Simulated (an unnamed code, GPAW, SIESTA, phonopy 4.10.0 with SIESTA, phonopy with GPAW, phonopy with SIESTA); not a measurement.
# GaP (F-43m): zone-centre modes from displaced atoms, part 2 of 2

Is this structure of GaP (F-43m) stable at the zone centre, and do the programs agree?

GPAW 26.7.0; DFT LDA, scalar-relativistic, plane waves, GPAW PAW setups (first level; the others are named where they enter).

So far. Step 6 (Relaxing the cell, SIESTA LDA DZP): Its volume is 1.5 % below that of the first level. Step 7 (Displaced cells, SIESTA LDA DZP (own cell)): The largest force component is 0.15 eV/Å.

**8. From forces to phonons, SIESTA LDA DZP (own cell)**

Level of this step: DFT LDA, numerical atomic orbitals (DZP), PseudoDojo norm-conserving pseudopotentials converted to PSML (phonopy 4.10.0 with SIESTA).

phonons.py

```python
import numpy as np
import phonopy

ph = phonopy.load('phonopy_disp.yaml', produce_fc=False, is_nac=False)
f = np.load('forces.npy')
ph.forces = f - f.mean(axis=1, keepdims=True)
ph.produce_force_constants()
ph.symmetrize_force_constants()
ph.run_qpoints([[0, 0, 0]])
print('THz', np.round(ph.qpoints.frequencies[0], 3))
ph.set_irreps([0, 0, 0], degeneracy_tolerance=0.05)
ph.show_irreps()
```

Command:

```bash
$ python phonons.py
```

Log:

```text
THz [-0.     0.     0.    11.151 11.151 11.151]

-------------------------------
  Irreducible representations
-------------------------------
q-point: [0. 0. 0.]
Point group: -43m
Point group at q-point: -43m

Original rotation matrices:

     1         2         3         4         5         6
 --------  --------  --------  --------  --------  --------
  1  0  0   0  1  0   0  0  1  -1 -1 -1  -1 -1 -1   1  0  0
  0  1  0   0  0  1  -1 -1 -1   1  0  0   0  0  1  -1 -1 -1
  0  0  1  -1 -1 -1   1  0  0   0  1  0   0  1  0   0  0  1

     7         8         9        10        11        12
 --------  --------  --------  --------  --------  --------
  0  1  0   0  0  1  -1 -1 -1   1  0  0   0  1  0   0  0  1
  1  0  0   0  1  0   1  0  0   0  1  0   0  0  1  -1 -1 -1
 -1 -1 -1   1  0  0   0  0  1  -1 -1 -1   1  0  0   0  1  0

    13        14        15        16        17        18
 --------  --------  --------  --------  --------  --------
  1  0  0   0  1  0   0  0  1  -1 -1 -1   0  1  0   0  0  1
 -1 -1 -1   1  0  0   0  1  0   0  0  1  -1 -1 -1   1  0  0
  0  1  0   0  0  1  -1 -1 -1   1  0  0   0  0  1  -1 -1 -1

    19        20        21        22        23        24
 --------  --------  --------  --------  --------  --------
 -1 -1 -1   1  0  0   0  0  1  -1 -1 -1   1  0  0   0  1  0
  0  1  0   0  0  1   1  0  0   0  1  0   0  0  1  -1 -1 -1
  1  0  0   0  1  0   0  1  0   0  0  1  -1 -1 -1   1  0  0

Transformation matrix:

 0.000  0.500  0.500
-0.500 -0.500  0.000
 0.500  0.000  0.500

Rotation matrices after transformation matrix:

     E        S4        C2        S4        C2        sgd
 --------  --------  --------  --------  --------  --------
  1  0  0   0  1  0  -1  0  0   0 -1  0   1  0  0   0  1  0
  0  1  0  -1  0  0   0 -1  0   1  0  0   0 -1  0   1  0  0
  0  0  1   0  0 -1   0  0  1   0  0 -1   0  0 -1   0  0  1

    C2        sgd       C3        sgd       C3        S4
 --------  --------  --------  --------  --------  --------
 -1  0  0   0 -1  0   0  0  1   0  0 -1   0  0  1   0  0 -1
  0  1  0  -1  0  0   1  0  0   0  1  0  -1  0  0   0 -1  0
  0  0 -1   0  0  1   0  1  0  -1  0  0   0 -1  0   1  0  0

    C3        sgd       C3        S4        C3        S4
 --------  --------  --------  --------  --------  --------
  0  0 -1   0  0  1   0  0 -1   0  0  1   0  1  0  -1  0  0
  1  0  0   0  1  0  -1  0  0   0 -1  0   0  0  1   0  0 -1
  0 -1  0   1  0  0   0  1  0  -1  0  0   1  0  0   0  1  0

    C3        sgd       C3        sgd       C3        S4
 --------  --------  --------  --------  --------  --------
  0 -1  0   1  0  0   0 -1  0   1  0  0   0  1  0  -1  0  0
  0  0  1   0  0 -1   0  0 -1   0  0  1   0  0 -1   0  0  1
 -1  0  0   0 -1  0   1  0  0   0  1  0  -1  0  0   0 -1  0

Character table:

  1 (  -0.000): T2
    ( 3,   0.0) ( 1, 180.0) ( 1, 180.0) ( 1, 180.0) ( 1, 180.0) ( 1,   0.0)
    ( 1, 180.0) ( 1,   0.0) ( 0,   0.0) ( 1,   0.0) ( 0,   0.0) ( 1, 180.0)
    ( 0,   0.0) ( 1,   0.0) ( 0,   0.0) ( 1, 180.0) ( 0,   0.0) ( 1, 180.0)
    ( 0,   0.0) ( 1,   0.0) ( 0,   0.0) ( 1,   0.0) ( 0,   0.0) ( 1, 180.0)

  4 (  11.151): T2
    ( 3,   0.0) ( 1, 180.0) ( 1, 180.0) ( 1, 180.0) ( 1, 180.0) ( 1,   0.0)
    ( 1, 180.0) ( 1,   0.0) ( 0,   0.0) ( 1,   0.0) ( 0,   0.0) ( 1, 180.0)
    ( 0,   0.0) ( 1,   0.0) ( 0,   0.0) ( 1, 180.0) ( 0,   0.0) ( 1, 180.0)
    ( 0,   0.0) ( 1,   0.0) ( 0,   0.0) ( 1,   0.0) ( 0,   0.0) ( 1, 180.0)
```

Worked out from the results:

* highest optical zone-centre mode (no LO-TO term): 371.9 cm⁻¹
* lowest optical zone-centre mode: 371.9 cm⁻¹

No LO-TO term; unit eigenvectors of the mass-weighted matrix. Modes at Γ, with each element's share of the kinetic energy:

| mode | frequency (cm⁻¹) | symmetry | Ga % | P % |
| --- | --- | --- | --- | --- |
| 1 | 0.0 | T2 | 69 | 31 |
| 2 | 0.0 | T2 | 69 | 31 |
| 3 | 0.0 | T2 | 69 | 31 |
| 4 | 371.9 | T2 | 31 | 69 |
| 5 | 371.9 | T2 | 31 | 69 |
| 6 | 371.9 | T2 | 31 | 69 |

The highest optical mode goes from 373.1 cm⁻¹ in the first level to 371.9 cm⁻¹, in a cell 1.5 % smaller.

**9. Side by side: GPAW LDA 600 (own cell) and SIESTA LDA DZP (own cell)**

Modes are matched by rank at each shared wavevector, so modes of unlike symmetry can be paired where their order differs.

Worked out from the results:

```yaml
root_mean_square_difference: 1.11 cm⁻¹
largest_difference: 1.11 cm⁻¹
```

Mode numbers are those of the first run; the acoustic modes at Γ are left out. Frequencies side by side, by row:

| q (reciprocal lattice) | mode | GPAW LDA 600 (own cell) (cm⁻¹) | SIESTA LDA DZP (own cell) (cm⁻¹) |
| --- | --- | --- | --- |
| 0 0 0 | 4 | 373.1 | 371.9 |
| 0 0 0 | 5 | 373.1 | 371.9 |
| 0 0 0 | 6 | 373.1 | 371.9 |

The largest difference on the solved modes is 1.11 cm⁻¹, 0.30 % of the first level's highest frequency.

**10. The ladder**

Results are set side by side.

Optical modes at the zone centre, no LO-TO term. Levels:

| level | volume (Å³/atom) | highest (cm⁻¹) | median (cm⁻¹) | lowest optical (cm⁻¹) | imaginary modes |
| --- | --- | --- | --- | --- | --- |
| GPAW LDA 600 (own cell) | 20.07 | 373.1 | 373.1 | 373.1 | 0 |
| SIESTA LDA DZP (own cell) | 19.77 | 371.9 | 371.9 | 371.9 | 0 |

The highest mode spans 371.9 to 373.1 cm⁻¹ over the rows.

**11. Outcome**

* space group after relaxation: F-43m
* highest and lowest optical mode, GPAW LDA 600 (own cell): 373 and 373 cm⁻¹
* highest and lowest optical mode, SIESTA LDA DZP (own cell): 372 and 372 cm⁻¹
* highest optical zone-centre mode (no LO-TO term) (first level): 373.1 cm⁻¹

**Reading.** With GPAW LDA the optical modes of GaP at the zone centre lie at 373 cm⁻¹, so it is stable at Γ. Without the LO-TO term the highest polar mode is the transverse one. Each in its own relaxed cell, SIESTA LDA DZP misses GPAW LDA 600 by 0.30 % of its highest frequency (root mean square). Where modes are paired by rank, a crossing of modes can hide larger changes than these shares show. No row of the table has an imaginary mode at the zone centre; other wavevectors were not solved. No LO-TO term was added to the displaced-cell results, so polar modes near Γ lack their splitting. These are harmonic frequencies at zero temperature: anharmonic shifts and linewidths and thermal expansion are left out.

Wall times in the study that this comes from, which may hold more runs than are used here (LDA, GaP, 2 atoms), on shared hosts:

| program | run | k-mesh | cutoff | basis | supercell | hardware | wall time |
| --- | --- | --- | --- | --- | --- | --- | --- |
| unnamed code | SCF | 6×6×6 | 420 eV | – | – | 4 threads of Intel Xeon Platinum 8559C (Emerald Rapids) | 0.35 s |

[Host names and launcher messages were left out of these logs when they were recorded.]

[Logs are printed without paths, hosts, clocks, repeated set-up lines and the standing remarks that a program may print on its own settings, such as how far it seeks lower states.]

[Hosts, paths, dates, database ids (printed as entryN), source tags and the programs' standing remarks are cut or masked in the printed files.]
